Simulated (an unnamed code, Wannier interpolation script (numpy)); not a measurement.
# MgCd: Hall response under strain

Aim: follow the Hall conductivities of MgCd as the cell is strained.

Method: PBE, plane waves, spinors with spin–orbit coupling; Wannier interpolation on the unnamed code's states.

Most raw output is cut from this account.

### Step 1. The structure

It takes space group Pm-3m (No. 221, cubic). Conventional cell: a = 3.473 Å, b = 3.473 Å, c = 3.473 Å, α = 90.00°, β = 90.00°, γ = 90.00°. Nearest to Mg lie 8 Cd at 3.01 Å. Nearest to Cd lie 8 Mg at 3.01 Å. Farther neighbours are not listed.

As a file:

```cif
data_structure
_symmetry_space_group_name_H-M 'Pm-3m'
_symmetry_Int_Tables_number 221
_cell_length_a 3.4731
_cell_length_b 3.4731
_cell_length_c 3.4731
_cell_angle_alpha 90.000
_cell_angle_beta 90.000
_cell_angle_gamma 90.000
_cell_volume 41.89
loop_
_atom_site_label
_atom_site_type_symbol
_atom_site_symmetry_multiplicity
_atom_site_Wyckoff_symbol
_atom_site_fract_x
_atom_site_fract_y
_atom_site_fract_z
_atom_site_occupancy
Mg1 Mg 1 b 0.50000 0.50000 0.50000 1
Cd1 Cd 1 a 0.00000 0.00000 0.00000 1
```

The cell is taken from the Materials Project. The cell comes from a database of computed structures and need not be a phase that has been made.

### Step 2. SCF on spinors, the unnamed code

A spin Hall current needs spin–orbit coupling here, so the states are spinors from the start. The run fixes the density and the energy scale for the windows of the Wannier step. A path through the zone is solved too, as a test for the model.

input.yaml

```yaml
crystal:
  lattice:
    - [3.4730962, 0.0, 0.0]
    - [0.0, 3.4730962, 0.0]
    - [0.0, 0.0, 3.4730962]
  atoms:
    - { symbol: Mg, position: [0.5, 0.5, 0.5] }
    - { symbol: Cd, position: [0.0, 0.0, 0.0] }
kpoints:
  mp_grid: { grid: [6, 6, 6] }
  band_path:
    path:
      - [0.0, 0.0, 0.0]
      - [0.0, 0.5, 0.0]
      - [0.5, 0.5, 0.0]
      - [0.0, 0.0, 0.0]
      - [0.5, 0.5, 0.5]
      - [0.0, 0.5, 0.0]
    npoints: 15
scf:
  occupations: { method: fermi_dirac, width: 0.05 }
  n_extra_bands: 14
  max_iter: 120
hamiltonian:
  xc: pbe
magnetization:
  noncollinear: true
  spin_orbit: true
output:
  write_bands: true
  eigenvalues: true
checkpoint:
  write: ck
```

On the command line:

```
$ dft run input.yaml --threads 2 --pin off --max-ram 5120MiB --backend cpu --events-out ev --progress --plain --runs-dir out
```

Elapsed: 10 s, on 2 threads of Arm Neoverse V1, shared host; peak memory 0.4 GiB; 20 s of CPU time.

Numbers from this step:

* Fermi energy: 10.91 eV

The run, held to time reversal, converged; its Fermi energy lies at 10.91 eV on this program's zero.

### Step 3. Wannier functions

The dense sums are done on a tight-binding model made from this coarse mesh. The frozen window covers the Fermi energy, where the model has to be best; the outer window reaches high to give the trial orbitals states to project on.

Trial orbitals: Mg 3s, Mg 3p, Cd 5s, Cd 5p and Cd 4d (26 spinor functions). The windows are counted from the Fermi energy of the run before: outer to 32.7 eV above it, frozen to 2.9 eV.

input.yaml, the sections that differ from step 2:

```yaml
kpoints:
  mp_grid: { grid: [6, 6, 6] }
checkpoint:
  read: ck
output:
  wannier:
    kmesh: [4, 4, 4]
    projections:
      - { species: Mg, l: s, shell: 3 }
      - { species: Mg, l: p, shell: 3 }
      - { species: Cd, l: s, shell: 5 }
      - { species: Cd, l: p, shell: 5 }
      - { species: Cd, l: d, shell: 4 }
    seedname: w
    disentanglement: { window: [1.24, 43.65], frozen_window: [1.24, 13.77] }
# crystal, scf, hamiltonian, magnetization: as in step 2
```

Elapsed: 18 s, on 2 threads; peak memory 0.53 GiB; 34 s of CPU time.

The run warns that some states missed the solver's threshold; the test on the path below shows whether that reached the model.

The run wrote the overlaps, projections and energies for the next step.

### Step 4. Interpolation on dense meshes

Now the model is summed over the zone. Several meshes show the convergence; the finer ones use the symmetry of the state to skip equivalent points.

A script picks the subspace from the projections, lowers the spread by a short descent, and takes spin and orbital operators from the orthonormalised projections. Pairs of states closer than 0.02 eV are damped in the spin and orbital sums (the key broadening serves the optics alone). Meshes are rounded to multiples of the Wannier mesh, and the results are averaged over the point group, which imposes its zeros and equalities. The tops of the windows are set anew from the energies on the Wannier mesh. 

berry.in

```
seed = w
model = projections
fermi_energy = 10.90696
temperature = 300
threads = 2
electrons = 14
meshes = 28 28 28  60 60 60  92 92 92
reduce_mesh = true
outer_window = 1.24 41.15
frozen_window = 1.24 13.91
subspace_iterations = 15
spread_steps = 150
start = atomic
broadening = 0.05
bands_file = bands.tsv
path = 0 0 0  0 0.5 0  0.5 0.5 0  0 0 0  0.5 0.5 0.5  0 0.5 0
check_window = 1.5
```

On the command line:

```
$ python berry.py berry.in
```

Wall time 39 s (2 threads); peak memory 0.28 GiB; 74 s of CPU time.

The model misses the run's bands near the Fermi energy by more than 50 meV r.m.s. or 400 meV, so its sums are not taken as properties.

Read from the output:

```
least singular value of the projections            : 0.1446
miss along the path near the Fermi energy, r.m.s.  : 0.1592 eV
miss along the path near the Fermi energy, largest : 0.3953 eV
```

### Step 5. The state with spin–orbit coupling, the unnamed code

The cell is changed (volume strain +0.060, counted from the unstrained cell), and the chain is run anew.

The cell differs from the one that the last finished run ended in (a 3.473 → 3.541 Å, b 3.473 → 3.541 Å, c 3.473 → 3.541 Å).

input.yaml, the sections that differ from step 3:

```yaml
crystal:
  lattice:
    - [3.54121342, 0.0, 0.0]
    - [0.0, 3.54121342, 0.0]
    - [0.0, 0.0, 3.54121342]
  atoms:
    - { symbol: Mg, position: [0.5, 0.5, 0.5] }
    - { symbol: Cd, position: [0.0, 0.0, 0.0] }
kpoints:
  mp_grid: { grid: [6, 6, 6] }
  band_path:
    path:
      - [0.0, 0.0, 0.0]
      - [0.0, 0.5, 0.0]
      - [0.5, 0.5, 0.0]
      - [0.0, 0.0, 0.0]
      - [0.5, 0.5, 0.5]
      - [0.0, 0.5, 0.0]
    npoints: 15
output:
  write_bands: true
  eigenvalues: true
checkpoint:
  write: ck
# scf, hamiltonian, magnetization: as in step 3
```

On the command line:

```
$ dft run input.yaml --threads 2 --pin off --max-ram 5120MiB --backend cpu --events-out ev --progress --plain --runs-dir out
```

It took 11 s on 2 threads; peak memory 0.41 GiB.

This step gave:

```yaml
fermi_energy: 10.04 eV
```

The run, held to time reversal, converged; its Fermi energy lies at 10.04 eV on this program's zero.

### Step 6. Wannier functions

The Wannier step is made anew for this run.

Trial orbitals: Mg 3s, Mg 3p, Cd 5s, Cd 5p and Cd 4d (26 spinor functions). The windows are counted from the Fermi energy of the run before: outer to 31.5 eV above it, frozen to 2.6 eV.

input.yaml, the sections that differ from step 5:

```yaml
kpoints:
  mp_grid: { grid: [6, 6, 6] }
checkpoint:
  read: ck
output:
  wannier:
    kmesh: [4, 4, 4]
    projections:
      - { species: Mg, l: s, shell: 3 }
      - { species: Mg, l: p, shell: 3 }
      - { species: Cd, l: s, shell: 5 }
      - { species: Cd, l: p, shell: 5 }
      - { species: Cd, l: d, shell: 4 }
    seedname: w
    disentanglement: { window: [0.59, 41.53], frozen_window: [0.59, 12.67] }
# crystal, scf, hamiltonian, magnetization: as in step 5
```

Wall time 19 s (2 threads); peak memory 0.54 GiB; 36 s of CPU time.

The run warns that some states missed the solver's threshold; the test on the path below shows whether that reached the model.

The run wrote the overlaps, projections and energies for the next step.

### Step 7. Sums over the zone

The script again builds its own model from the overlaps and sums it.

berry.in

```
seed = w
model = projections
fermi_energy = 10.03568
temperature = 300
threads = 2
electrons = 14
meshes = 28 28 28  60 60 60  88 88 88
reduce_mesh = true
outer_window = 0.59 39.31
frozen_window = 0.59 12.92
subspace_iterations = 15
spread_steps = 150
start = atomic
l_leaves_out = 2 4  # p shells of the metals
broadening = 0.1
bands_file = bands.tsv
path = 0 0 0  0 0.5 0  0.5 0.5 0  0 0 0  0.5 0.5 0.5  0 0.5 0
check_window = 1.5
```

On the command line:

```
$ python berry.py berry.in
```

It took 40 s on 2 threads; peak memory 0.28 GiB; 75 s of CPU time.

The model misses the run's bands near the Fermi energy by more than 50 meV r.m.s. or 400 meV, so its sums are not taken as properties.

Numbers from this step:

| Quantity | Value |
| --- | --- |
| least singular value of the projections | 0.1587 |
| miss along the path near the Fermi energy, r.m.s. | 0.1478 eV |
| miss along the path near the Fermi energy, largest | 0.3521 eV |

### Step 8. SCF on spinors, the unnamed code

The cell is changed (axial strain +0.040, counted from the unstrained cell), and the chain is run anew.

The cell differs from the one that the last finished run ended in (a 3.541 → 3.406 Å, b 3.541 → 3.406 Å, c 3.541 → 3.612 Å).

input.yaml, the sections that differ from step 6:

```yaml
crystal:
  lattice:
    - [3.40565102, 0.0, 0.0]
    - [0.0, 3.40565102, 0.0]
    - [0.0, 0.0, 3.61202005]
  atoms:
    - { symbol: Mg, position: [0.5, 0.5, 0.5] }
    - { symbol: Cd, position: [0.0, 0.0, 0.0] }
kpoints:
  mp_grid: { grid: [6, 6, 6] }
  band_path:
    path:
      - [0.0, 0.0, 0.0]
      - [0.0, 0.5, 0.0]
      - [0.5, 0.5, 0.0]
      - [0.0, 0.0, 0.0]
      - [0.0, 0.0, 0.5]
      - [0.0, 0.5, 0.5]
    npoints: 15
output:
  write_bands: true
  eigenvalues: true
checkpoint:
  write: ck
# scf, hamiltonian, magnetization: as in step 6
```

On the command line:

```
$ dft run input.yaml --threads 2 --pin off --max-ram 5120MiB --backend cpu --events-out ev --progress --plain --runs-dir out
```

Wall time 13 s (2 threads); peak memory 0.42 GiB; 25 s of CPU time.

Read from the output:

| Property | Result |
| --- | --- |
| Fermi energy | 10.93 eV |

The run, held to time reversal, converged; its Fermi energy lies at 10.93 eV on this program's zero.

### Step 9. The Wannier set

Trial orbitals: Mg 3s, Mg 3p, Cd 5s, Cd 5p and Cd 4d (26 spinor functions). The windows are counted from the Fermi energy of the run before: outer to 32.7 eV above it, frozen to 2.9 eV.

input.yaml, the sections that differ from step 8:

```yaml
kpoints:
  mp_grid: { grid: [6, 6, 6] }
checkpoint:
  read: ck
output:
  wannier:
    kmesh: [4, 4, 4]
    projections:
      - { species: Mg, l: s, shell: 3 }
      - { species: Mg, l: p, shell: 3 }
      - { species: Cd, l: s, shell: 5 }
      - { species: Cd, l: p, shell: 5 }
      - { species: Cd, l: d, shell: 4 }
    seedname: w
    disentanglement: { window: [1.24, 43.67], frozen_window: [1.24, 13.78] }
# crystal, scf, hamiltonian, magnetization: as in step 8
```

The job ended after 29 s (2 threads; peak memory 0.54 GiB; 55 s of CPU time).

The run warns that some states missed the solver's threshold; the test on the path below shows whether that reached the model.

The run wrote the overlaps, projections and energies for the next step.

### Step 10. Sums over the zone

berry.in

```
seed = w
model = projections
fermi_energy = 10.92828
temperature = 300
threads = 2
electrons = 14
meshes = 20 20 20  40 40 40  60 60 60
reduce_mesh = true
outer_window = 1.24 42.00
frozen_window = 1.24 13.93
subspace_iterations = 15
spread_steps = 150
start = atomic
l_leaves_out = 2 4  # p shells of the metals
broadening = 0.05
bands_file = bands.tsv
path = 0 0 0  0 0.5 0  0.5 0.5 0  0 0 0  0 0 0.5  0 0.5 0.5
check_window = 1.5
```

On the command line:

```
$ python berry.py berry.in
```

Elapsed: 29 s, on 2 threads; peak memory 0.28 GiB; 52 s of CPU time.

The model misses the run's bands near the Fermi energy by more than 50 meV r.m.s. or 400 meV, so its sums are not taken as properties.

Read from the output:

| Item | Value |
| --- | --- |
| least singular value of the projections | 0.1434 |
| miss along the path near the Fermi energy, r.m.s. | 0.1373 eV |
| miss along the path near the Fermi energy, largest | 0.3720 eV |

### Step 11. Outcome

| Quantity | Value |
| --- | --- |
| comparison | none obtained |

**Reading.** Fewer than two runs gave values that stand (unstrained: the model missed its limits, volume strain +0.060: the model missed its limits and axial strain +0.040: the model missed its limits), so the series gives no comparison.

[Logs and program files are shortened in this print: banners, set-up blocks, solver, clock and traceback lines can be left out without a mark of their own.]

[Logs are printed without paths, hosts, clocks, repeated set-up lines and the standing remarks that a program may print on its own settings, such as how far it seeks lower states.]

[Hosts, paths, dates, database ids (printed as entryN), source tags and the programs' standing remarks are cut or masked in the printed files.]

[Where a cell is said to come from a database of computed structures, the database is the Materials Project.]

[Lattice constants of own cells that a recipe calls measured were typed without a cited source.]
